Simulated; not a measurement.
# The substitutional impurity C_Ca in CaO (Fm-3m) at charge +2, part 2 of 2

How does the lattice of CaO (Fm-3m) respond to C_Ca at charge +2, and which states lie at the filling edge? The model is a cell of 54 host atoms with 1 Ca taken out and 1 C put in.

Plane-wave PAW DFT, r2SCAN; relaxation and single points of a defect supercell at fixed charge in a uniform background.

So far. Step 2 (Relaxing the atoms, r2SCAN): Among the atoms that came to bonding distance: O46–C51 1.27 Å (from 2.40); O50–C51 1.27 Å (from 2.40).

## Step 3: Single point

Level of this step: plane-wave PAW DFT, r2SCAN; single point of a charged defect supercell on the structure relaxed with r2SCAN; PAW set soft_1.

The relaxed structure is kept and the sampling changed to a 2×2×2 shifted mesh. This run also reports how far each state near the gap is spread, and the spin density at the nuclei.

The sampling is now a 2×2×2 shifted mesh.

qp2_M2.point/input.yaml reads:

```yaml
crystal:
  checkpoint: "../qp2_M2.relax.run"
  host: checkpoint
total_charge: 2
basis:
  ecutwfc: 500
  xc_grid: 2
hamiltonian:
  xc: r2scan
  pseudopotentials: { kind: paw, paw: { folder: soft_1 } }
kpoints:
  mp_grid: { grid: [2, 2, 2], shift: [0.5, 0.5, 0.5] }
magnetization:
  spin_polarized: true
  initial_magnetization: 2
  spin_locking: { lock_magnetization: hard }
scf:
  occupations: { method: fermi_dirac, width: 0.01 }
  max_iter: 80
output:
  forces: true
  eigenvalues: true
  charged_corrections:
    epsilon: 3.85
    static_epsilon: 16.67
    defect_position: [0.666667, 0.666667, 0.333333]
  eigenstates: { localisation: true }
  populations: true
  efg: {}
checkpoint:
  read: "../qp2_M2.relax.run"
  write: "../qp2_M2.point.run"
  compress: false
  write_wavefunctions: false
  write_every: 100000
```

Command:

```console
$ dft run input.yaml --threads 4 --pin off --max-ram 15073MiB --backend cpu --events-out ev --progress --plain --runs-dir out
```

Numbers of over 12 decimals in the logs are rounded to 6 here.

Output:

```text
[...]
crystal.checkpoint: the structure is that of <dir>, a `relax` run, at its step 18: its result, under r2scan at a charge of 2 e; 54 atoms read, 0 with a starting moment; crystal.structure_sha256 for this input is
[...]
Crystal: 54 atoms, lattice volume = 744.345 Å³
Basis set: ecut = 500 eV, 18883 PW (Γ), exchange–correlation on 150×150×150 points (8 copies of the dense FFT grid, shifted against one another)
Bands: 267, of which v1, the nominal top of the filled ones, is band 212 counted from 1 (211 counted from 0)
Symmetry: 1 space group operations
[...]
k-points: 4 of 8 (time reversal used)
[...]
Stability of the state it starts from, as read at its close in the collinear treatment: not read, because the mixer in use, unlike msr1, does not test its closes by its own steps (another_mixer); its run was given moments
Starting moments: Σ|m| = 2 μB on 54 of 54 sites; this step starts from the density that it was given
[...]
SCF iter  15: F=-63077.978733 eV  HF=-63077.978733 eV  |F-HF|=2.68e-9  |Δ(HF+E_count)|=   8.43e-9  Δρ=1.10e-6 (↑6.10e-7 ↓1.10e-6)  dr2=1.41e-8  dr2_τ=3.31e-10  dr2_m=1.45e-9  M=2.000 μB ∫|m|=2.250 μB  ethr=2.15e-11  ⟨swp⟩=2.9  Hψ=3730  notcnv=0
SCF 1 converged in 15 iterations: F = -63077.978733 eV  dr2 = 1.41e-8
[...]
this state was not tested for a lower state beside it, because the mixer in use, unlike msr1, does not test its closes by its own steps (another_mixer; see scf.mixing.algorithm and scf.lower_state_search)
SCF converged after 15 iterations
Magnetization: 2.0000 μB (213.0000 up, 211.0000 down)
Absolute magnetization: 2.2527 μB (∫|ρ↑−ρ↓|, with the PAW one-centre terms)
[...]
Per-site moments (μB) at R_I (Å): [(0.000242672, 0.937785), (0.042336, 0.945402), (-0.000857849, 0.988105), [... 51 left out ...]
Free energy (F): -63077.978733 eV
[...]
Internal energy: -63077.973244 eV  (E = F + TS)
E sigma→0 (E₀):  -63077.975988 eV
Entropy (-TS):   -0.005489 eV (-0.102 meV/atom)
Fermi energy:    7.332295 (↑ 9.323444, ↓ 7.145931) eV
[...]
--- Forces (eV/Å), atoms counted from 1 ---
  atom   1  Ca    -0.01787432     0.03390723    -0.03112626
  atom   2  O      0.00658885    -0.01506999    -0.00779101
  [... 25 atoms left out ...]
  atom  28  O      0.01591840     0.01004807     0.01786888
  [... 3 atoms left out ...]
  atom  32  O      0.01628858     0.01676041     0.01071970
  atom  33  Ca     0.00289002     0.00171332     0.00311490
  atom  34  O     -0.02201227    -0.01758526    -0.01701454
  atom  35  Ca     0.01251048    -0.00173180    -0.02191303
  [... 8 atoms left out ...]
  atom  44  O      0.01122846    -0.00564528    -0.00615678
  atom  45  Ca    -0.01229251     0.00422210    -0.06975709
  atom  46  O      0.00403804    -0.00805835     0.00597149
  [... 3 atoms left out ...]
  atom  50  O      0.00461675     0.00600878    -0.00752872
  atom  51  C      0.02539179     0.01222088     0.01167267
  [... 3 atoms left out ...]
  max |Σ_I F_I| component: 2.86e-2 eV/Å
--- PAW observables at the nuclei: V_zz in 10²¹ V/m², potentials from the cell's mean, atoms counted from 1 ---
  [... 54 lines on atoms farther from the defect left out ...]
  atom  28  O  V_zz =    +4.073662   η = 0.1024   by run symmetry: allowed
            electrostatic potential = -624.566696 V   contact ρ = 2156.047508 e/Å³   contact ρ_s (e/Å³): all electrons +0.207108, valence +0.511612
  [... 6 lines on atoms farther from the defect left out ...]
  atom  32  O  V_zz =    +4.094412   η = 0.1018   by run symmetry: allowed
[...]
atom  33  Ca V_zz =    +1.575235   η = 0.0039   by run symmetry: allowed
[...]
atom  34  O  V_zz =    +0.993167   η = 0.1044   by run symmetry: allowed
[...]
atom  35  Ca V_zz =    +1.096412   η = 0.1354   by run symmetry: allowed
[...]
atom  44  O  V_zz =    +2.018163   η = 0.0158   by run symmetry: allowed
[...]
atom  45  Ca V_zz =    +1.069497   η = 0.1084   by run symmetry: allowed
[...]
atom  46  O  V_zz =   +10.683743   η = 0.7874   by run symmetry: allowed
[...]
atom  50  O  V_zz =   +10.684154   η = 0.7873   by run symmetry: allowed
[...]
atom  51  C  V_zz =    +5.268948   η = 0.5212   by run symmetry: allowed
[...]
--- Charged-cell corrections in eV (Makov–Payne, q = +2.000 e, ε = 3.850 of the electrons, 16.670 with the ions) ---
[...]
E_corr1          = +2.383980  (monopole, q²α_M/2εL)
  F Makov-Payne    = n/a  (the rows are of the electrons' constant alone; dft place-levels tells what screens the charge)
[...]
--- Band table (eV; the first three rows and the last of 8) ---
[...]
[... further k-points left out ...]
--- Löwdin populations: 54 sites ---
  site symbol       q [e]    m [muB]
     0     Ca      8.3186     0.0002
     1      O      7.3353     0.0454
  [... 25 atoms left out ...]
    27      O      7.2565     0.2045
  [... 3 atoms left out ...]
    31      O      7.2561     0.2052
    32     Ca      8.3239    -0.0030
    33      O      7.2908     0.1059
    34     Ca      8.3261    -0.0029
  [... 8 atoms left out ...]
    43      O      7.2772     0.1289
    44     Ca      8.3260    -0.0031
    45      O      6.6055     0.0953
  [... 3 atoms left out ...]
    49      O      6.6056     0.0953
    50      C      3.4990     0.6670
  [... 3 atoms left out ...]
  spilling = 0.017617 (of n_electrons = 424.000000)
```

It took 4.4 min on 4 threads of Arm Neoverse V1, shared host; peak memory 5.3 GiB; 17 min of CPU time.

Under r2SCAN at a 2×2×2 shifted mesh the largest force component on this structure is 0.07 eV/Å.

States next to the filling edge at the first k-point, on the run's own zero (eigenstates.tsv). The participation number counts the atoms that a state is spread over, of 54; bands count from 0.

```
spin  band  energy (eV)  occupation  participation  largest share on  share
down   204        6.889        1.00           21.9               O28   0.07
down   205        6.903        1.00           11.6               O34   0.23
down   206        6.948        1.00           21.8               O34   0.09
down   207        6.998        1.00           20.9               O44   0.11
down   208        7.058        1.00           17.2               O34   0.13
down   209        7.078        1.00            9.7               O32   0.21
down   210        7.184        0.02           18.8               O44   0.12
down   211        7.212        0.00           15.0               O32   0.15
down   212       10.115        0.00            3.4               C51   0.51
down   213       11.818        0.00            6.0               C51   0.37
down   214       11.999        0.00           39.0               Ca1   0.06
  up   207        6.822        1.00           23.7               O34   0.08
  up   208        6.871        1.00           21.6               O34   0.07
  up   209        6.952        1.00           19.4               O16   0.10
  up   210        7.066        1.00           21.5               O26   0.09
  up   211        7.088        1.00           22.0               O26   0.07
  up   212        7.500        1.00            5.6               C51   0.34
  up   213       11.133        0.00            3.3               C51   0.50
  up   214       11.985        0.00           35.9               Ca1   0.06
  up   215       12.069        0.00           42.6              Ca41   0.04
  up   216       12.070        0.00           42.4              Ca25   0.04
  up   217       12.288        0.00           33.8               Ca1   0.06
```

Valence electrons by atom (Löwdin), nearest atoms first, with the excess over far atoms of the same element, which can also hold differences between inequivalent host sites (the log counts sites from 0):

```
atom  distance from the centre (Å)  electrons  excess
 C51                          0.80      3.499       -
 O46                          1.78      6.606  -0.736
 O50                          1.79      6.606  -0.736
 O44                          2.56      7.277  -0.064
 O34                          2.56      7.291  -0.050
 O28                          2.57      7.257  -0.085
 O32                          2.57      7.256  -0.085
Ca33                          3.27      8.324  -0.005
```

The largest moments in the atoms' spheres: C51 0.23, O32 0.19, O28 0.18, O44 0.12, O34 0.10, O46 0.07 μB.

Isotropic hyperfine couplings from the contact spin densities (Fermi contact term with core polarisation, no dipolar part), the largest:

```
atom  isotope  distance from the centre (Å)  contact spin density (e/Å³)  A (MHz)
 C51      13C                          0.80                         4.91    409.3
 O46      17O                          1.78                        0.767    -34.4
 O50      17O                          1.79                        0.767    -34.4
 O44      17O                          2.56                        0.251    -11.3
 O34      17O                          2.56                        0.215     -9.6
 O32      17O                          2.57                        0.208     -9.3
 O28      17O                          2.57                        0.207     -9.3
Ca15     43Ca                          3.62                        0.172     -3.8
  O6      17O                          7.17                       0.0429     -1.9
  O2      17O                          5.36                       0.0407     -1.8
```

From the caveats of place-levels on the r2SCAN run of this state at a 2×2×2 shifted mesh, each cut to its opening words:

- charge +2 (2 μB): it parts from the run at its places by a charge that spreads by about 1.8 Å along one vector (1.4 Å or more is wide), by its potential at epsilon 3.85, taken [...]
- charge +2 (2 μB): its alignment with the host at atomic sites is doubtful: the cell is too small to show whether the defect's potential has decayed: take a larger one
- charge +2 (2 μB): its moments are held at its close (magnetization.spin_locking), by a field of 0.183 eV a Bohr magneton, and its energy and levels are of the state that this [...]
- charge +2 (2 μB): flagged: stability check not made

## Step 4: Summary of results

```json
{
 "charge": "+2",
 "total moment": "2.00 μB, locked in the input",
 "energy over the lowest state of this charge, uncorrected": "3.76 eV",
 "energy gained in the first finished relaxation of this state as set up": "6.48 eV, from the randomly displaced start",
 "largest displacement from the ideal sites": "0.79 Å",
 "neighbours of C51": "O 1.27, O 1.27, O 2.66, O 2.69, Ca 2.82, Ca 3.14, Ca 3.14, Ca 3.15, Ca 3.15, O 3.19, O 3.19 Å",
 "correction by place-levels, image charge and alignment (r2SCAN)": "-0.03 eV",
 "move of C51 off its site": "0.79 Å",
 "states at the filling edge": "filled in part",
 "largest moment in an atom's sphere": "0.23 μB on C51"
}
```

What this shows: At charge +2 the cell relaxes by 6.48 eV from its start (a figure that depends in part on that start) in its first finished relaxation; after the last one (r2SCAN) atoms stand up to 0.79 Å from the ideal sites. place-levels (r2SCAN) holds charge +2 at 0 μB (lowest) and 2 μB (3.64 eV over the lowest), and puts (+2/+1) at 3.34 eV (no change of the lowest state) above the valence top, with a gap of 4.20 eV. Another run of this charge, with another spin or start, lies 3.76 eV lower under r2SCAN at a 2×2×2 shifted mesh, so this is not the ground state. The energy fell by 6.480 eV from the randomly displaced start; against the sites as typed, C51 ends farthest off, by 0.79 Å, once the mean shift is taken out. C51 ends 0.80 Å from where it was put, so the defect's name tells the start alone. Under r2SCAN at a 2×2×2 shifted mesh, some levels at the filling edge are filled in part, under a smearing of 0.01 eV. What this leaves open: r2SCAN makes the gap too small and tends to spread out bound carriers.

[Logs are printed without paths, hosts, clocks, repeated set-up lines and the standing remarks that a program may print on its own settings, such as how far it seeks lower states.]

[Hosts, paths, dates, database ids (printed as entryN), source tags and the programs' standing remarks are cut or masked in the printed files.]

[A defect's name tells the site on which it was built; relaxed atoms can leave that site.]

[For some hosts the program warned that the k-mesh of the response run may be too coarse for force constants and the static dielectric constant; such warnings are not shown here.]
